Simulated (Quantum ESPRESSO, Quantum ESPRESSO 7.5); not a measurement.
# Work function and surface energy of Au(111) against thickness

Aim: how the work function and the surface energy of Au(111) settle with the number of layers.

Main program and level: Quantum ESPRESSO 7.5; plane-wave DFT, PBE, GBRV ultrasoft pseudopotentials.

**Measured values to reproduce.**

For Au (clean (111) face, which reconstructs), “Properties of real metallic surfaces: Effects of density functional semilocality and van der Waals nonlocality” (2017, arxiv:1702.08515) quotes earlier work: work function (clean (111) face, which reconstructs) 5.33 eV.

**1. The structure**

The cell holds 8 atoms: 8 Au. Cell: a = 2.885 Å, b = 2.885 Å, c = 31.489 Å, α = 90.0°, β = 90.0°, γ = 60.0°. It derives from Au. Vacuum lies along c.

Structure file:

```
Au
1.0
     2.88500    0.00000    0.00000
     1.44250    2.49848    0.00000
     0.00000    0.00000   31.48912
Au
8
Direct
  0.66667 0.66667 0.23818
  0.00000 0.00000 0.31298
  0.33333 0.33333 0.38779
  0.66667 0.66667 0.46260
  0.00000 0.00000 0.53740
  0.33333 0.33333 0.61221
  0.66667 0.66667 0.68702
  0.00000 0.00000 0.76182
```

**2. The script**

ASE writes the inputs, starts pw.x and reads the results. Under ESM bc1 the zero of energy of a symmetric slab is the vacuum, so the work function is minus the Fermi level.

The input, run.py:

```python
import json
import numpy as np
from ase.build import fcc111
from ase.calculators.espresso import Espresso, EspressoProfile

profile = EspressoProfile(command='mpirun -n 4 pw.x -nk 4', pseudo_dir='../pseudo')
pseudopotentials = {'Au': 'au_pbe_v1.uspp.F.UPF'}
system = {'ecutwfc': 40, 'ecutrho': 200, 'occupations': 'smearing', 'smearing': 'mv', 'degauss': 0.02}


def calculator(name, kpts, **extra):
    data = dict(control=dict(tprnfor=True, verbosity='high', disk_io='none'),
                system=system | extra,
                electrons=dict(conv_thr=1e-07, mixing_beta=0.4, mixing_mode='local-TF',
                               electron_maxstep=100))
    return Espresso(profile=profile, directory=name, pseudopotentials=pseudopotentials, kpts=kpts, input_data=data)


def centre(atoms):
    z = atoms.positions[:, 2]
    atoms.positions[:, 2] -= (z.max() + z.min()) / 2  # ESM wants the slab about z = 0
    return atoms


rows = []
for n in [3, 4, 5, 6, 7, 8]:
    slab = centre(fcc111('Au', size=(1, 1, n), a=4.08, vacuum=7.5, periodic=True))
    slab.set_initial_magnetic_moments([0.0] * n)
    slab.calc = calculator(f'n{n}', (12, 12, 1), assume_isolated='esm', esm_bc='bc1')
    energy = slab.get_potential_energy()
    work = -slab.calc.get_fermi_level()
    force = slab.get_forces()[-1, 2]
    rows.append([n, energy, work, force])
    print(f'{n} layers: E = {energy:.5f} eV, work function {work:.3f} eV, force on the top atom {force:+.3f} eV/A')

n, energy = np.array(rows)[:, :2].T
slope, offset = np.polyfit(n[1:], energy[1:], 1)
area = np.linalg.norm(np.cross(*slab.cell[:2]))
gamma = offset / (2 * area) * 16.0218
print(f'bulk energy from the slope {slope:.5f} eV an atom; unrelaxed surface energy {gamma:.3f} J/m^2')
json.dump(dict(rows=rows, slope=slope, gamma=gamma), open('result.json', 'w'))
```

Command:

```sh
$ OMP_NUM_THREADS=1 python run.py
```

Output:

```text
3 layers: E = -4692.81858 eV, work function 5.228 eV, force on the top atom +0.460 eV/A
4 layers: E = -6257.28076 eV, work function 5.094 eV, force on the top atom +0.422 eV/A
5 layers: E = -7821.75596 eV, work function 5.205 eV, force on the top atom +0.471 eV/A
6 layers: E = -9386.20553 eV, work function 5.141 eV, force on the top atom +0.474 eV/A
7 layers: E = -10950.70493 eV, work function 5.191 eV, force on the top atom +0.474 eV/A
8 layers: E = -12515.12987 eV, work function 5.163 eV, force on the top atom +0.491 eV/A
bulk energy from the slope -1564.46472 eV an atom; unrelaxed surface energy 0.637 J/m^2
```

It took 8.5 min on 4 MPI ranks of Arm Neoverse V2, shared host; peak memory 1 GiB.

The input that ASE wrote for the first run, and its log:

```
&CONTROL
   verbosity        = 'high'
   tprnfor          = .true.
   disk_io          = 'none'
   pseudo_dir       = '../pseudo'
/
&SYSTEM
   ecutwfc          = 40
   ecutrho          = 200
   occupations      = 'smearing'
   degauss          = 0.02
   smearing         = 'mv'
   assume_isolated  = 'esm'
   esm_bc           = 'bc1'
   ntyp             = 1
   nat              = 3
   ibrav            = 0
/
&ELECTRONS
   electron_maxstep = 100
   conv_thr         = 1e-07
   mixing_mode      = 'local-TF'
   mixing_beta      = 0.4
/
&IONS
/
&CELL
/
&FCP
/
&RISM
/
ATOMIC_SPECIES
Au 196.966569 au_pbe_v1.uspp.F.UPF

K_POINTS automatic
12 12 1  0 0 0

CELL_PARAMETERS angstrom
2.88499566724111 0.00000000000000 0.00000000000000
1.44249783362056 2.49847953763884 0.00000000000000
0.00000000000000 0.00000000000000 19.71117819658735

ATOMIC_POSITIONS angstrom
Au 1.4424978336 0.8328265125 -2.3555890983  
Au -0.0000000000 1.6656530251 0.0000000000  
Au 0.0000000000 0.0000000000 2.3555890983
```

```text
Program PWSCF v.7.5 starts
[citation notice left out]

     Parallel version (MPI & OpenMP), running on       4 processor cores
     Number of MPI processes:                 4
     Threads/MPI process:                     1

     MPI processes distributed on     1 nodes
[... 1 line left out ...]

Warning: card &CELL ignored
Warning: card &FCP ignored
Warning: card &RISM ignored

     Current dimensions of program PWSCF are:
     Max number of different atomic species (ntypx) = 10
     Max number of k-points (npk) =  40000
     Max angular momentum in pseudopotentials (lmaxx) =  4
     Message from routine setup:
     using ibrav=0 with symmetry is DISCOURAGED, use correct ibrav instead

     K-points division:     npool     =       4
     Subspace diagonalization in iterative solution of the eigenvalue problem:
     a serial algorithm will be used

     G-vector sticks info
     --------------------
     sticks:   dense  smooth     PW     G-vecs:    dense   smooth      PW
     Sum         421     313    109                45827    32477    6073

     Using Slab Decomposition

     bravais-lattice index     =            0
     lattice parameter (alat)  =       5.4519  a.u.
     unit-cell volume          =     958.8047 (a.u.)^3
     number of atoms/cell      =            3
     number of atomic types    =            1
     number of electrons       =        33.00
     number of Kohn-Sham states=           21
     kinetic-energy cutoff     =      40.0000  Ry
     charge density cutoff     =     200.0000  Ry
     scf convergence threshold =      1.0E-07
     mixing beta               =       0.4000
     number of iterations used =            8  local-TF  mixing
     Exchange-correlation= SLA  PW   PBE  PBE
                           (   1   4   3   4   0   0   0)

     Effective Screening Medium Method
     =================================
     Boundary Conditions: Vacuum-Slab-Vacuum
     total charge in unit cell        =   0.0000
     grid points for fit at edges     =        4

[... 10 lines left out ...]
     PseudoPot. # 1 for Au read from file:
     ../pseudo/au_pbe_v1.uspp.F.UPF
     Pseudo is Ultrasoft + core correction, Zval = 11.0
     Generated by new atomic code, or converted to UPF format
     Using radial grid of  985 points,  7 beta functions with:
                l(1) =   0
                l(2) =   0
                l(3) =   1
                l(4) =   1
                l(5) =   2
                l(6) =   2
                l(7) =   3
     Q(r) pseudized with  6 coefficients,  rinner =    1.900   1.900   1.900
                                                       1.900   1.900   1.900
                                                       1.900

     atomic species   valence    mass     pseudopotential
     Au               11.00   196.96657     Au( 1.00)

     12 Sym. Ops., with inversion, found ( 6 have fractional translation)

[... 477 lines left out ...]

   -14.3079 -12.6303 -12.2916  -9.8115  -9.8115  -9.8005  -9.4356  -9.4356
    -9.3330  -9.2319  -9.2319  -8.2511  -8.2511  -7.7010  -7.7010  -7.2129
    -7.2129  -6.8232  -4.8741  -1.1038  -0.3942

     occupation numbers
     1.0000   1.0000   1.0000   1.0000   1.0000   1.0000   1.0000   1.0000
     1.0000   1.0000   1.0000   1.0000   1.0000   1.0000   1.0000   1.0000
     1.0000   1.0000   0.0094   0.0000   0.0000

[... 144 lines left out ...]

     the Fermi energy is    -5.2276 ev

!    total energy              =    -344.91583375 Ry
     estimated scf accuracy    <       0.00000007 Ry
     smearing contrib. (-TS)   =      -0.00058331 Ry
     internal energy E=F+TS    =    -344.91525044 Ry

     The total energy is F=E-TS. E is the sum of the following terms:
     one-electron contribution =    2316.71155540 Ry
     hartree contribution      =   -1141.90945671 Ry
     xc contribution           =    -186.66766658 Ry
     ewald contribution        =   -1333.04968256 Ry

     convergence has been achieved in  16 iterations

     negative rho (up, down):  6.333E-05 0.000E+00

     Forces acting on atoms (cartesian axes, Ry/au):

     atom    1 type  1   force =     0.00000000    0.00000000   -0.01789202
     atom    2 type  1   force =     0.00000000    0.00000000    0.00000000
     atom    3 type  1   force =     0.00000000   -0.00000000    0.01789202
     The non-local contrib.  to forces
     atom    1 type  1   force =     0.00000000    0.00000000    0.04588325
     atom    2 type  1   force =     0.00000000    0.00000000    0.00000000
     atom    3 type  1   force =     0.00000000   -0.00000000   -0.04588325
     The ionic contribution  to forces
     atom    1 type  1   force =     0.00000000    0.00000000 -117.67839161
     atom    2 type  1   force =    -0.00000000   -0.00000000    0.00000000
     atom    3 type  1   force =    -0.00000000    0.00000000  117.67839161
     The local contribution  to forces
     atom    1 type  1   force =     0.00000000    0.00000000  117.58632198
     atom    2 type  1   force =    -0.00000000   -0.00000000   -0.00000223
     atom    3 type  1   force =    -0.00000000   -0.00000000 -117.58632644
     The core correction contribution to forces
     atom    1 type  1   force =     0.00000000    0.00000000    0.02709607
     atom    2 type  1   force =    -0.00000000   -0.00000000    0.00000000
     atom    3 type  1   force =    -0.00000000   -0.00000000   -0.02709607
     The Hubbard contrib.    to forces
     atom    1 type  1   force =     0.00000000    0.00000000    0.00000000
     atom    2 type  1   force =     0.00000000    0.00000000    0.00000000
     atom    3 type  1   force =     0.00000000    0.00000000    0.00000000
     The SCF correction term to forces
     atom    1 type  1   force =    -0.00000000   -0.00000000    0.00119607
     atom    2 type  1   force =    -0.00000000   -0.00000000    0.00000000
     atom    3 type  1   force =     0.00000000    0.00000000   -0.00119606

     Total force =     0.025303     Total SCF correction =     0.001691
     Message from routine punch:
     Nothing written, as per user request (disk_io='none')

[... 1 line left out ...]

[... 1 line left out ...]

[... 1 line left out ...]

[... 3 lines left out ...]

[... 1 line left out ...]

[... 2 lines left out ...]

[... 1 line left out ...]

[... 1 line left out ...]

=------------------------------------------------------------------------------=
   JOB DONE.
=------------------------------------------------------------------------------=
```

Numbers from this step:

```
surface energy                     : 0.6367 J/m²
work function of the thickest slab : 5.163 eV
```

The work function by layers:

```csv
layers,work function (eV)
3.00,5.23
4.00,5.09
5.00,5.21
6.00,5.14
7.00,5.19
8.00,5.16
```

The force on the top atom along the normal by layers:

| layers | force on the top atom along the normal (eV/Å) |
| --- | --- |
| 3.00 | 0.460 |
| 4.00 | 0.422 |
| 5.00 | 0.471 |
| 6.00 | 0.474 |
| 7.00 | 0.474 |
| 8.00 | 0.491 |

The energy less the bulk line's slope by layers:

```
layers  energy less the bulk line's slope (meV)
  3.00                                      576
  4.00                                      578
  5.00                                      568
  6.00                                      583
  7.00                                      548
  8.00                                      588
```

**3. Running the series: PBE, SSSP efficiency**

Level of this step: plane-wave DFT, PBE, SSSP efficiency pseudopotentials (Quantum ESPRESSO 7.5).

run.py, as its differences from the input of step 2:

```diff
@@ -6,4 +6,4 @@
 profile = EspressoProfile(command='mpirun -n 4 pw.x -nk 4', pseudo_dir='../pseudo')
-pseudopotentials = {'Au': 'au_pbe_v1.uspp.F.UPF'}
-system = {'ecutwfc': 40, 'ecutrho': 200, 'occupations': 'smearing', 'smearing': 'mv', 'degauss': 0.02}
+pseudopotentials = {'Au': 'Au_ONCV_PBE-1.0.oncvpsp.upf'}
+system = {'ecutwfc': 45, 'ecutrho': 360, 'occupations': 'smearing', 'smearing': 'mv', 'degauss': 0.02}
```

Command:

```sh
$ OMP_NUM_THREADS=1 python run.py
```

Output:

```text
3 layers: E = -11210.66997 eV, work function 5.215 eV, force on the top atom +0.459 eV/A
4 layers: E = -14947.75337 eV, work function 5.080 eV, force on the top atom +0.413 eV/A
5 layers: E = -18684.85122 eV, work function 5.193 eV, force on the top atom +0.470 eV/A
6 layers: E = -22421.92255 eV, work function 5.131 eV, force on the top atom +0.462 eV/A
7 layers: E = -26159.04439 eV, work function 5.181 eV, force on the top atom +0.483 eV/A
8 layers: E = -29896.09111 eV, work function 5.152 eV, force on the top atom +0.484 eV/A
bulk energy from the slope -3737.08686 eV an atom; unrelaxed surface energy 0.654 J/m^2
```

The job ended after 11 min (4 MPI ranks; peak memory 1.1 GiB; 43 min of CPU time).

This step gave:

```
surface energy                     : 0.6542 J/m²
work function of the thickest slab : 5.152 eV
```

Work function against layers:

```
layers  work function (eV)
  3.00                5.22
  4.00                5.08
  5.00                5.19
  6.00                5.13
  7.00                5.18
  8.00                5.15
```

Table of force on the top atom along the normal by layers:

```csv
layers,force on the top atom along the normal (eV/Å)
3.00,0.459
4.00,0.413
5.00,0.470
6.00,0.462
7.00,0.483
8.00,0.484
```

Table of energy less the bulk line's slope by layers:

```csv
layers,energy less the bulk line's slope (meV)
3.00,591
4.00,594
5.00,583
6.00,599
7.00,564
8.00,604
```

**4. The script, with pools = 64**

One more run, with a changed input.

Level of this step: plane-wave DFT, PBE, GBRV ultrasoft pseudopotentials (Quantum ESPRESSO 7.5).

run.py, as its differences from the input of step 2:

```diff
@@ -5,3 +5,3 @@
 
-profile = EspressoProfile(command='mpirun -n 4 pw.x -nk 4', pseudo_dir='../pseudo')
+profile = EspressoProfile(command='mpirun -n 4 pw.x -nk 64', pseudo_dir='../pseudo')
 pseudopotentials = {'Au': 'au_pbe_v1.uspp.F.UPF'}
@@ -14,3 +14,3 @@
                 electrons=dict(conv_thr=1e-07, mixing_beta=0.4, mixing_mode='local-TF',
-                               electron_maxstep=100))
+                               electron_maxstep=60))
     return Espresso(profile=profile, directory=name, pseudopotentials=pseudopotentials, kpts=kpts, input_data=data)
@@ -25,3 +25,3 @@
 rows = []
-for n in [3, 4, 5, 6, 7, 8]:
+for n in [3, 4, 5]:
     slab = centre(fcc111('Au', size=(1, 1, n), a=4.08, vacuum=7.5, periodic=True))
```

Command:

```sh
$ OMP_NUM_THREADS=1 python run.py
```

Output:

```text
subprocess.CalledProcessError: the calculator's command failed
```

Wall time 2 s (4 MPI ranks); peak memory 0.33 GiB.

The input that ASE wrote for the run that failed, and its log:

```
&CONTROL
   verbosity        = 'high'
   tprnfor          = .true.
   disk_io          = 'none'
   pseudo_dir       = '../pseudo'
/
&SYSTEM
   ecutwfc          = 40
   ecutrho          = 200
   occupations      = 'smearing'
   degauss          = 0.02
   smearing         = 'mv'
   assume_isolated  = 'esm'
   esm_bc           = 'bc1'
   ntyp             = 1
   nat              = 3
   ibrav            = 0
/
&ELECTRONS
   electron_maxstep = 60
   conv_thr         = 1e-07
   mixing_mode      = 'local-TF'
   mixing_beta      = 0.4
/
&IONS
/
&CELL
/
&FCP
/
&RISM
/
ATOMIC_SPECIES
Au 196.966569 au_pbe_v1.uspp.F.UPF

K_POINTS automatic
12 12 1  0 0 0

CELL_PARAMETERS angstrom
2.88499566724111 0.00000000000000 0.00000000000000
1.44249783362056 2.49847953763884 0.00000000000000
0.00000000000000 0.00000000000000 19.71117819658735

ATOMIC_POSITIONS angstrom
Au 1.4424978336 0.8328265125 -2.3555890983  
Au -0.0000000000 1.6656530251 0.0000000000  
Au 0.0000000000 0.0000000000 2.3555890983
```

```text
Program PWSCF v.7.5 starts
[citation notice left out]

     Parallel version (MPI & OpenMP), running on       4 processor cores
     Number of MPI processes:                 4
     Threads/MPI process:                     1

     MPI processes distributed on     1 nodes
[... 1 line left out ...]

Warning: card &CELL ignored
Warning: card &FCP ignored
Warning: card &RISM ignored

     Current dimensions of program PWSCF are:
     Max number of different atomic species (ntypx) = 10
     Max number of k-points (npk) =  40000
     Max angular momentum in pseudopotentials (lmaxx) =  4
     Message from routine setup:
     using ibrav=0 with symmetry is DISCOURAGED, use correct ibrav instead

 %%%%%%%%%%%%%%%%%%%%%%%%%%%%%%%%%%%%%%%%%%%%%%%%%%%%%%%%%%%%%%%%%%%%%%%%%%%%%%
     Error in routine mp_start_pools (1):
     invalid number of pools, out of range
 %%%%%%%%%%%%%%%%%%%%%%%%%%%%%%%%%%%%%%%%%%%%%%%%%%%%%%%%%%%%%%%%%%%%%%%%%%%%%%

     stopping ...
```

The program refused the input before any cycle.

The fault put into the input: more pools than k-points or ranks (pools = 64).

The number of pools must divide the number of ranks; pools beyond the number of k-points stand idle.

**5. Worked from the printed numbers**

γ = (E_N − N e_bulk)/(2A). The excess of the thickest slab is 0.588 eV and A = 7.208 Å²: 0.588/(2 × 7.208) × 16.02 = 0.65 J/m² (1 eV/Å² = 16.02 J/m²); the fit's intercept gives 0.64.

**6. Outcome**

```yaml
work_function_of_the_thickest_slab_pbe_gbrv_ultrasoft: 5.16 eV
unrelaxed_surface_energy_pbe_gbrv_ultrasoft: 0.64 J/m²
work_function_of_the_thickest_slab_pbe_sssp_efficiency: 5.15 eV
unrelaxed_surface_energy_pbe_sssp_efficiency: 0.65 J/m²
```

What this shows: The thickest slab gives a work function of 5.16 eV and the series an unrelaxed surface energy of 0.64 J/m² (PBE, GBRV ultrasoft). The work function swings by 0.13 eV over 3 to 8 layers and by 0.03 eV over the last step; confined states crossing the Fermi level and the finite mesh both contribute. From 5 layers on it stays within 0.1 eV. The force on the top atom of the thickest slab points outwards (0.49 eV/Å). Experiment, extrapolated from the liquid and averaged over faces, gives a surface energy of 1.50 J/m² (arxiv:0801.1077, 2008); the value here lies under it, as is usual for gradient-corrected functionals. The slabs are cut from the bulk at the tabulated lattice constant and not relaxed; the surface energy comes from a straight line through the energies of all but the thinnest slab. Spin-orbit coupling is left out; depending on the atoms that carry the levels of interest, it can split and shift them by tenths of an eV to an eV or more. A file of the SSSP efficiency set has a known flaw or wants a higher cutoff, so those values deserve less trust.

Computed beside measured:

| quantity | measured | PBE, GBRV | PBE, SSSP efficiency |
| --- | --- | --- | --- |
| work function (clean (111) face, which reconstructs) (eV) | 5.33 | 5.16 (-0.17 eV) | 5.15 (-0.18 eV) |

Measured values from arxiv:1702.08515 (2017).

**Verdict.** The grades are ours: good and fair within 3 and 7 % for the work function. Other measurements of the same face can differ from the value quoted by 0.1 to 0.2 eV.

[Logs are printed without paths, hosts, clocks, repeated set-up lines and the standing remarks that a program may print on its own settings, such as how far it seeks lower states.]

[Hosts, paths, dates, database ids (printed as entryN), source tags and the programs' standing remarks are cut or masked in the printed files.]

[Maps of the electrostatic potential energy from the unnamed code leave out the sawtooth potential of an applied field or a dipole correction, so their vacuum need not be flat; planar profiles and work functions include it.]
